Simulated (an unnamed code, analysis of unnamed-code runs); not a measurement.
# A defect in a sheet: V_S in monolayer ZrS2

We look for the structure, spin, formation energy and gap states of neutral V_S in monolayer ZrS2. Model: a cell of 27 host atoms with 1 S taken out.

Main program and level: unnamed code; plane-wave PAW DFT, PBEsol; supercells relaxed in a periodic cell with vacuum, the primitive cell and the final single points with the Coulomb interaction cut along the normal.

This is a report of a sequence of runs, with most program output left out.

## (1) Starting point

The cell holds 26 atoms: 9 Zr and 17 S. Cell: a = 10.898 Å, b = 10.898 Å, c = 33.000 Å, α = 90.0°, β = 90.0°, γ = 120.0°. It derives from ZrS2 (ZrS2 monolayer (from P-3m1)), repeated 3×3×1. Vacuum lies along c. Nearest the centre at fractional (0.444, 0.556, 0.456): Zr13 at 2.54 Å, Zr21 at 2.54 Å, Zr10 at 2.54 Å, S6 at 3.57 Å, S17 at 3.57 Å, S14 at 3.57 Å, S5 at 3.63 Å, S16 at 3.63 Å.

Coordinates:

```xyz
26
Lattice="10.8980 0.0000 0.0000 -5.4490 9.4379 0.0000 0.0000 0.0000 33.0000" Properties=species:S:1:pos:R:3
Zr   -1.8163    3.1460   16.5000
S     0.0000    2.0973   15.0522
S     1.8163    1.0487   17.9478
Zr   -3.6327    6.2919   16.5000
S    -1.8163    5.2433   15.0522
S     0.0000    4.1946   17.9478
Zr   -5.4490    9.4379   16.5000
S    -3.6327    8.3893   15.0522
S    -1.8163    7.3406   17.9478
Zr    1.8163    3.1460   16.5000
S     3.6327    2.0973   15.0522
S     5.4490    1.0487   17.9478
Zr    0.0000    6.2919   16.5000
S     3.6327    4.1946   17.9478
Zr   -1.8163    9.4379   16.5000
S     0.0000    8.3893   15.0522
S     1.8163    7.3406   17.9478
Zr    5.4490    3.1460   16.5000
S     7.2653    2.0973   15.0522
S     9.0816    1.0487   17.9478
Zr    3.6327    6.2919   16.5000
S     5.4490    5.2433   15.0522
S     7.2653    4.1946   17.9478
Zr    1.8163    9.4379   16.5000
S     3.6327    8.3893   15.0522
S     5.4490    7.3406   17.9478
```

The cell's shortest repeat is 10.9 Å.

## (2) The perfect sheet

One layer is cut from the bulk crystal and relaxed, atoms and in-plane cell, with the Coulomb interaction cut along the normal so that the layer doesn't feel its images.

cell/input.yaml reads:

```yaml
crystal:
  lattice:
    - [3.691383, 0.0, 0.0]
    - [-1.845691, 3.196831, 0.0]
    - [0.0, 0.0, 26.874465]
  atoms:
    - { symbol: Zr, position: [0.0, 1.0, 0.5] }
    - { symbol: S, position: [0.3333333, 0.6666667, 0.4465205] }
    - { symbol: S, position: [0.6666667, 0.3333333, 0.5534795] }
  periodic: [true, true, false]
basis:
  ecutwfc: 420
  xc_grid: 2
hamiltonian:
  xc: pbesol
kpoints:
  mp_grid: { grid: [10, 10, 1] }
scf:
  occupations: { method: fermi_dirac, width: 0.02 }
  max_iter: 60
relax:
  f_tol: 0.005
  max_steps: 60
  cell: {}
output:
  forces: true
checkpoint:
  write: "../cell.run"
  compress: false
  write_wavefunctions: false
  write_every: 100000
```

Launch:

```bash
> dft run input.yaml --threads 4 --pin off --max-ram 9420MiB --backend cpu --events-out ev --progress --plain --runs-dir out
```

Wall time 6 s (4 threads of Arm Neoverse V2, shared host); peak memory 0.61 GiB.

The in-plane vectors went from 3.691 and 3.691 Å, as in the bulk, to 3.633 and 3.633 Å; the layer is 2.90 Å thick between its outer atoms.

## (3) Does the sheet stay flat and symmetric?

The defect-free supercell is relaxed from atoms displaced by 0.08 Å at random. A buckling or a charge-density wave of the sheet itself would otherwise be counted to the defect.

pristine.relax/input.yaml reads:

```yaml
crystal:
  lattice:
    - [10.8979652788, -8.522e-07, 0.0]
    - [-5.4489819013, 9.4379152071, 0.0]
    - [0.0, 0.0, 15.0]
  atoms:
    - { symbol: Zr, position: [0.0, 0.3333333333, 0.5] }
    - { symbol: S, position: [0.1111111111, 0.2222222222, 0.4034820232] }
    - { symbol: S, position: [0.2222222222, 0.1111111111, 0.5965179768] }
    - { symbol: Zr, position: [0.0, 0.6666666667, 0.5] }
[... 17 atom lines left out ...]
    - { symbol: Zr, position: [0.6666666667, 0.6666666667, 0.5] }
    - { symbol: S, position: [0.7777777778, 0.5555555556, 0.4034820232] }
    - { symbol: S, position: [0.8888888889, 0.4444444444, 0.5965179768] }
    - { symbol: Zr, position: [0.6666666667, 1.0, 0.5] }
    - { symbol: S, position: [0.7777777778, 0.8888888889, 0.4034820232] }
    - { symbol: S, position: [0.8888888889, 0.7777777778, 0.5965179768] }
basis:
  ecutwfc: 420
  xc_grid: 2
hamiltonian:
  xc: pbesol
kpoints:
  mp_grid: { grid: [2, 2, 1] }
scf:
  occupations: { method: fermi_dirac, width: 0.01 }
  max_iter: 60
output:
  forces: true
relax:
  f_tol: 0.015
  max_steps: 100
  random_displacement: { amplitude: 0.08, seed: 8123 }
```

It took 45 s on 4 threads; peak memory 4.1 GiB.

A first try of the k-points missed the dense mesh's energy by 64 meV an atom, so the mesh was refined. At a 2×2×1 Γ-centred mesh the symmetric supercell lies within 4 meV an atom of the primitive cell's dense mesh.

It returns to the energy of the symmetric cell, so the symmetric sheet is kept as the host.

## (4) Band edges against the vacuum level

With the interaction cut along the normal, the potential far from the sheet is the zero of energy, so band edges and defect states of different cells share one scale, as long as a cell has no dipole along the normal.

host/input.yaml reads:

```yaml
crystal:
  lattice:
    - [3.6326550929, -2.841e-07, 0.0]
    - [-1.8163273004, 3.1459717357, 0.0]
    - [0.0, 0.0, 33.0]
  atoms:
    - { symbol: Zr, position: [0.0, 1.0, 0.5] }
    - { symbol: S, position: [0.3333333333, 0.6666666667, 0.4561281924] }
    - { symbol: S, position: [0.6666666667, 0.3333333333, 0.5438718076] }
  periodic: [true, true, false]
basis:
  ecutwfc: 420
  xc_grid: 2
hamiltonian:
  xc: pbesol
kpoints:
  mp_grid: { grid: [6, 6, 1] }
  band_path: { path: [VBM, CBM], npoints: 1 }
scf:
  occupations: { method: fixed }
  max_iter: 60
output:
  forces: true
  eigenvalues: true
  write_potential: true
  volumetric_format: npy
```

Wall time 2.3 s (4 threads); peak memory 0.58 GiB; 7.9 s of CPU time.

The band edges were searched for over the zone, on the density of this mesh. The valence top lies 6.38 eV and the conduction bottom 5.34 eV below the vacuum level: a gap of 1.03 eV.

## (5) Relaxing the neutral defect

Atoms start from random displacements, so no symmetry is imposed. The relaxation runs in a plain periodic cell, 17 Å high against 33 Å with the cut-off, with 14 Å between the perfect sheet and its image; that is cheaper, but a defect with a dipole feels the field of its images there. Several total moments are run in turn (0 without spin polarisation, the others held), because an open shell can settle in more than one spin state.

q0.relax/input.yaml reads:

```yaml
crystal:
  lattice:
    - [10.89796528, -8.5e-07, 0.0]
    - [-5.4489819, 9.43791521, 0.0]
    - [0.0, 0.0, 17.0]
  atoms:
    - { symbol: Zr, position: [0.0, 0.33333333, 0.5] }
    - { symbol: S, position: [0.11111111, 0.22222222, 0.41483708] }
    - { symbol: S, position: [0.22222222, 0.11111111, 0.58516292] }
    - { symbol: Zr, position: [0.0, 0.66666667, 0.5] }
    - { symbol: S, position: [0.11111111, 0.55555556, 0.41483708] }
    - { symbol: S, position: [0.22222222, 0.44444444, 0.58516292] }
    - { symbol: Zr, position: [0.0, 1.0, 0.5] }
    - { symbol: S, position: [0.11111111, 0.88888889, 0.41483708] }
    - { symbol: S, position: [0.22222222, 0.77777778, 0.58516292] }
    - { symbol: Zr, position: [0.33333333, 0.33333333, 0.5] }
    - { symbol: S, position: [0.44444444, 0.22222222, 0.41483708] }
    - { symbol: S, position: [0.55555556, 0.11111111, 0.58516292] }
    - { symbol: Zr, position: [0.33333333, 0.66666667, 0.5] }
    - { symbol: S, position: [0.55555556, 0.44444444, 0.58516292] }
    - { symbol: Zr, position: [0.33333333, 1.0, 0.5] }
    - { symbol: S, position: [0.44444444, 0.88888889, 0.41483708] }
    - { symbol: S, position: [0.55555556, 0.77777778, 0.58516292] }
    - { symbol: Zr, position: [0.66666667, 0.33333333, 0.5] }
    - { symbol: S, position: [0.77777778, 0.22222222, 0.41483708] }
    - { symbol: S, position: [0.88888889, 0.11111111, 0.58516292] }
    - { symbol: Zr, position: [0.66666667, 0.66666667, 0.5] }
    - { symbol: S, position: [0.77777778, 0.55555556, 0.41483708] }
    - { symbol: S, position: [0.88888889, 0.44444444, 0.58516292] }
    - { symbol: Zr, position: [0.66666667, 1.0, 0.5] }
    - { symbol: S, position: [0.77777778, 0.88888889, 0.41483708] }
    - { symbol: S, position: [0.88888889, 0.77777778, 0.58516292] }
basis:
  ecutwfc: 420
  xc_grid: 2
hamiltonian:
  xc: pbesol
kpoints:
  mp_grid: { grid: [2, 2, 1] }
scf:
  occupations: { method: fixed }
  max_iter: 60
output:
  forces: true
relax:
  f_tol: 0.03
  max_steps: 80
  random_displacement: { amplitude: 0.03, seed: 8073 }
```

Wall time 91 s (4 threads); peak memory 4.4 GiB.

In the next tables energies count from the displaced start, and moves from the positions in the input.

The steps of the relaxation:

| step | energy less that of the first step (eV) | largest force component (eV/Å) |
| --- | --- | --- |
| 1 | 0.0000 | 1.0102 |
| 2 | -0.5606 | 1.1708 |
| 3 | -0.6772 | 1.3436 |
| 4 | -0.8641 | 0.2516 |
| 5 | -0.8906 | 0.3647 |
| 6 | -0.9178 | 0.1750 |
| 7 | -0.9245 | 0.0220 |
| 8 | -0.9245 | 0.0219 |

The atoms that moved most (Å, from the sites as typed, ahead of the random displacement, the mean shift of all atoms taken out):

| atom | dx | dy | dz | length |
| --- | --- | --- | --- | --- |
| Zr10 | 0.000 | -0.247 | 0.213 | 0.326 |
| Zr21 | 0.213 | 0.123 | 0.212 | 0.324 |
| Zr13 | -0.212 | 0.124 | 0.210 | 0.323 |
| S3 | 0.000 | -0.148 | 0.051 | 0.157 |
| S9 | -0.127 | 0.073 | 0.049 | 0.155 |
| S26 | 0.127 | 0.071 | 0.051 | 0.154 |
| S8 | -0.001 | -0.001 | -0.152 | 0.152 |
| Zr4 | 0.000 | -0.004 | -0.149 | 0.149 |

Final coordinates:

```xyz
26
Lattice="10.8980 0.0000 0.0000 -5.4490 9.4379 0.0000 0.0000 0.0000 17.0000" Properties=species:S:1:pos:R:3
Zr   -1.8350    3.1404    8.4987
S     0.0708    2.1730    7.0512
S     1.8122    0.9007    9.9983
Zr   -3.6375    6.2887    8.3497
S    -1.7161    5.2712    7.0487
S     0.0399    4.2214    9.9295
Zr   -5.4558    9.4376    8.3528
S    -3.6387    8.3890    6.8991
S    -1.9483    7.4139    9.9960
Zr    1.8114    2.8994    8.7123
S     3.5513    2.1724    7.0487
S     5.4139    1.0322    9.9167
Zr   -0.2168    6.4165    8.7093
S     3.5840    4.2200    9.9265
Zr   -1.8186    9.4390    8.3499
S     0.0229    8.2886    7.0480
S     1.8122    7.2931    9.9289
Zr    5.4589    3.1369    8.4963
S     7.2618    2.0985    7.0257
S     9.1069    1.0325    9.9170
Zr    3.8410    6.4150    8.7108
S     5.3407    5.2719    7.0484
S     7.2604    4.2282    9.9163
Zr    1.8110    9.4563    8.4987
S     3.6016    8.2877    7.0503
S     5.5717    7.4118    9.9980
```

Neighbours of the ideal centre at the end:

| atom | distance (Å) |
| --- | --- |
| Zr21 | 2.862 |
| Zr10 | 2.866 |
| Zr13 | 2.867 |
| S14 | 3.518 |
| S17 | 3.524 |
| S6 | 3.524 |
| S22 | 3.525 |
| S11 | 3.527 |
| S25 | 3.529 |
| S2 | 3.532 |
| S5 | 3.533 |
| S16 | 3.534 |

All neutral relaxations:

| moment (μB) | filling | outcome | structures computed | largest displacement from the input (Å) | added thickness (Å) | time |
| --- | --- | --- | --- | --- | --- | --- |
| 0 | fixed | converged | 8 | 0.33 | 0.20 | 91 s |
| 2 | smeared | converged | 6 | 0.35 | 0.19 | 2.8 min |

With the common shift of the atoms taken out, the largest displacement is 0.33 Å, and the sheet with its defect is 0.20 Å thicker than the perfect one.

## (6) Energies and states on the vacuum scale

Single points with the cut-off give energies without the images along the normal, and levels against the vacuum; the images in the plane remain.

The cell differs from the one that the last finished run ended in (c 17.000 → 33.000 Å).

q0.point.pbesol/input.yaml reads:

```yaml
crystal:
  lattice:
    - [10.89796528, -8.5e-07, 0.0]
    - [-5.4489819, 9.43791521, 0.0]
    - [0.0, 0.0, 33.0]
  atoms:
    - { symbol: Zr, position: [-0.00201069, 0.33274323, 0.49995999] }
    - { symbol: S, position: [0.12161768, 0.23024637, 0.45609834] }
[... 3 atom lines left out ...]
    - { symbol: S, position: [0.2272974, 0.44727941, 0.5433167] }
[... 3 atom lines left out ...]
    - { symbol: Zr, position: [0.31981897, 0.30720582, 0.50643191] }
[... 2 atom lines left out ...]
    - { symbol: Zr, position: [0.32003756, 0.67986323, 0.50634352] }
    - { symbol: S, position: [0.55243284, 0.44712973, 0.54322718] }
[... 2 atom lines left out ...]
    - { symbol: S, position: [0.55266151, 0.77274531, 0.54329897] }
[... 3 atom lines left out ...]
    - { symbol: Zr, position: [0.69230796, 0.67970885, 0.50638811] }
[... 4 atom lines left out ...]
    - { symbol: S, position: [0.9039229, 0.78532623, 0.54539448] }
  periodic: [true, true, false]
basis:
  ecutwfc: 420
  xc_grid: 2
hamiltonian:
  xc: pbesol
kpoints:
  mp_grid: { grid: [2, 2, 1] }
scf:
  occupations: { method: fixed }
  max_iter: 60
output:
  forces: true
  eigenvalues: true
  eigenstates: { localisation: true }
  populations: true
  band_densities: [{ bands: [v1, v1] }, { bands: [c1, c1] }]
  write_density: true
  write_potential: true
  volumetric_format: npy
checkpoint:
  write: "../q0.point.pbesol.run"
  compress: false
  write_wavefunctions: false
  write_every: 100000
```

Elapsed: 61 s, on 4 threads; peak memory 7.7 GiB.

With the cut-off the largest force on the relaxed structure is 0.024 eV/Å, so the structure stays at rest.

States next to the filling edge at the first k-point, on the run's own zero (eigenstates.tsv). The participation number counts the atoms that a state is spread over, of 26; bands count from 0.

| spin | band | energy (eV) | occupation | participation | largest share on | share |
| --- | --- | --- | --- | --- | --- | --- |
| both | 99 | -7.119 | 2.00 | 13.9 | S25 | 0.11 |
| both | 100 | -7.118 | 2.00 | 13.9 | S22 | 0.10 |
| both | 101 | -7.086 | 2.00 | 16.4 | S23 | 0.08 |
| both | 102 | -6.628 | 2.00 | 17.4 | S23 | 0.09 |
| both | 103 | -6.627 | 2.00 | 17.4 | S20 | 0.10 |
| both | 104 | -5.266 | 2.00 | 16.3 | Zr4 | 0.10 |
| both | 105 | -5.118 | 0.00 | 17.8 | Zr4 | 0.10 |
| both | 106 | -5.116 | 0.00 | 17.8 | Zr15 | 0.09 |
| both | 107 | -4.947 | 0.00 | 17.8 | Zr4 | 0.09 |
| both | 108 | -4.944 | 0.00 | 17.8 | Zr7 | 0.11 |
| both | 109 | -4.882 | 0.00 | 17.1 | Zr18 | 0.10 |

Under PBEsol at the first k-point of a 2×2×1 Γ-centred mesh, the highest filled state is spread over 16 of 26 atoms, and the lowest empty one, 0.15 eV above it, is spread over 18 of 26 atoms.

Valence electrons by atom (Löwdin), nearest atoms first, with the excess over far atoms of the same element, which can also hold differences between inequivalent host sites (the log counts sites from 0):

| atom | distance from the centre (Å) | electrons | excess |
| --- | --- | --- | --- |
| Zr21 | 2.86 | 11.310 | 0.010 |
| Zr10 | 2.87 | 11.310 | 0.010 |
| Zr13 | 2.87 | 11.310 | 0.010 |
| S14 | 3.52 | 6.341 | 0.067 |
| S17 | 3.52 | 6.342 | 0.067 |
| S6 | 3.52 | 6.342 | 0.067 |
| S22 | 3.52 | 6.302 | 0.027 |
| S11 | 3.53 | 6.302 | 0.027 |

Smooth density of the highest filled band in the ca plane at fractional y = 0.556, through the centre, with atoms of S within 0.45 Å of it.

Values in units of 1e-2 Å⁻³, 13 rows by 16 columns, each cell a mean:
```
0.0 0.0 0.0 0.0 0.0 0.0 0.0 0.1 1.2 1.0 0.4 0.1 0.0 0.0 0.0 0.0
0.0 0.0 0.0 0.0 0.0 0.0 0.0 0.1 0.6 0.5 0.4 0.1 0.0 0.0 0.0 0.0
0.0 0.0 0.0 0.0 0.0 0.0 0.1 0.7 0.2 0.1 0.2 0.0 0.0 0.0 0.0 0.0
0.0 0.0 0.0 0.0 0.0 0.0 0.1 0.6 0.2 0.1 0.2 0.0 0.0 0.0 0.0 0.0
0.0 0.0 0.0 0.0 0.0 0.0 0.0 0.1 0.3 0.2 0.1 0.1 0.0 0.0 0.0 0.0
0.0 0.0 0.0 0.0 0.0 0.0 0.0 0.1 0.3 0.2 0.1 0.1 0.0 0.0 0.0 0.0
0.0 0.0 0.0 0.0 0.0 0.0 0.0 0.1 0.2 0.1 0.0 0.0 0.0 0.0 0.0 0.0
0.0 0.0 0.0 0.0 0.0 0.0 0.0 0.1 0.2 0.1 0.0 0.0 0.0 0.0 0.0 0.0
0.0 0.0 0.0 0.0 0.0 0.0 0.0 0.1 0.3 0.1 0.1 0.1 0.0 0.0 0.0 0.0
0.0 0.0 0.0 0.0 0.0 0.0 0.0 0.1 0.3 0.2 0.1 0.1 0.0 0.0 0.0 0.0
0.0 0.0 0.0 0.0 0.0 0.0 0.1 0.4 0.2 0.1 0.2 0.0 0.0 0.0 0.0 0.0
0.0 0.0 0.0 0.0 0.0 0.0 0.1 0.9 0.1 0.1 0.2 0.0 0.0 0.0 0.0 0.0
0.0 0.0 0.0 0.0 0.0 0.0 0.0 0.2 0.4 0.4 0.3 0.0 0.0 0.0 0.0 0.0
```
Columns run along c (16.0 Å, from fractional 0.21 to 0.70 of the cell), rows up along a (10.9 Å). Atoms in or near the plane, at fractional coordinates: S at (0.46, 0.12), S at (0.46, 0.77).

Smooth density of the lowest empty band in the ca plane at fractional y = 0.556, through the centre, with atoms of S within 0.45 Å of it.

Ten steps, logarithmic in the rise over the least value, from '0' (0.00 × 1e-2 Å⁻³) to '9' (2.39 × 1e-2 Å⁻³), each cell a mean:
```
00000000000000000001357998655410110000000000
00000000000000000001357999645410110000000000
00000000000000000011246887666420110000000000
00000000000000000134545654565420000000000000
00000000000000001357873543455420000000000000
00000000000000001357982542455431000000000000
00000000000000001246774653455431100000000000
00000000000000000123435666565421110000000000
00000000000000000011235777765421111000000000
00000000000000000000235677776531111000000000
00000000000000000000134555556531000000000000
00000000000000000000123444333320000000000000
00000000000000000000112333211100000000000000
00000000000000000000112333210000000000000000
00000000000000000000123443333210000000000000
00000000000000000000134555455431000000000000
00000000000000000000235677776531110000000000
00000000000000000001235777766420111000000000
00000000000000000123335676665421110000000000
00000000000000001246765654455431100000000000
00000000000000001357982542355431000000000000
00000000000000001357883542455421000000000000
00000000000000000235655654565420000000000000
00000000000000000012246776666420000000000000
```
Columns run along c (16.0 Å, from fractional 0.21 to 0.70 of the cell), rows up along a (10.9 Å). Atoms in or near the plane, at fractional coordinates: S at (0.46, 0.12), S at (0.46, 0.77).

Valence density in the ca plane at fractional y = 0.556, through the centre, with atoms of S within 0.45 Å of it. It is the smooth field of the valence electrons, not physical close to the nuclei.

Ten steps, logarithmic in the rise over the least value, from '0' (0.0 e/Å³) to '9' (1.0 e/Å³), each cell a mean:
```
00000000000000000012345567777887642100000000
00000000000000000012345567878887642100000000
00000000000000000123567776667776532000000000
00000000000000000135789987655554321000000000
00000000000000000247999997654433210000000000
00000000000000001257997998654432210000000000
00000000000000000247999997655544321000000000
00000000000000000135688876666766431000000000
00000000000000000013456666778887642100000000
00000000000000000001223445678887642100000000
00000000000000000000011234567776532000000000
00000000000000000000001123445555321000000000
00000000000000000000000122334433210000000000
00000000000000000000000122333333210000000000
00000000000000000000001123345554321000000000
00000000000000000000011234566766531000000000
00000000000000000001123345677887642100000000
00000000000000000012345556778887642100000000
00000000000000000124678776667776532000000000
00000000000000000246899987655554321000000000
00000000000000001257998998654433210000000000
00000000000000001257999997644432210000000000
00000000000000000246899987655544321000000000
00000000000000000124577776666666431000000000
```
Columns run along c (16.0 Å, from fractional 0.21 to 0.70 of the cell), rows up along a (10.9 Å). Atoms in or near the plane, at fractional coordinates: S at (0.46, 0.12), S at (0.46, 0.77).

Formation energy from total energies, with S (S12 rings, Pnnm; not the stable S8 form) as references:

| total moment (μB) | formation energy (eV) |
| --- | --- |
| 0 | 2.93 |
| 2 | 2.99 |

At the limits that the elements set: 2.93 eV (S-rich) and 0.57 eV (Zr-rich); other compounds of these elements are not counted.

## (7) Outcome

```yaml
valence_top_of_the_perfect_sheet_below_vacuum: 6.38 eV
gap_of_the_perfect_sheet_pbesol: 1.03 eV
largest_displacement_common_shift_taken_out: 0.33 Å
atoms_nearest_to_the_centre: Zr 2.86, Zr 2.87, Zr 2.87, S 3.52, S 3.52, S 3.52, S 3.52, S 3.53, S 3.53, S 3.53, S 3.53, S 3.53 Å
formation_energy_elements_as_references_pbesol: 2.93 eV
moment_of_the_lowest_state_among_those_obtained: 0 μB
levels_over_0p1_ev_inside_the_gap_on_about_a_quarter_of_the_atoms_or_fewer: 0
```

In words: Under PBEsol the neutral defect costs 2.93 eV against the perfect sheet and the elements' reference phases, lowest with the moment held at 0 μB; the state with 2 μB lies 0.06 eV higher. At the first k-point no level inside the gap and clear of its edges is confined to about a quarter of the atoms or fewer. At the first k-point spread-out states at the conduction bottom hold 2.0 electrons: the defect gives electrons to the sheet's band, as a shallow donor does. The energy depends on the cell's size and k-points through band filling. Keep in mind: the images lie 10.9 Å apart in the plane; semilocal functionals make the gap too small and spread bound carriers; Kohn–Sham levels are not transition levels, and excitons, strong in sheets, are left out; a free-standing sheet, no substrate.

[Logs are printed without paths, hosts, clocks, repeated set-up lines and the standing remarks that a program may print on its own settings, such as how far it seeks lower states.]

[Hosts, paths, dates, database ids (printed as entryN), source tags and the programs' standing remarks are cut or masked in the printed files.]

[Maps of the electrostatic potential energy from the unnamed code leave out the sawtooth potential of an applied field or a dipole correction, so their vacuum need not be flat.]
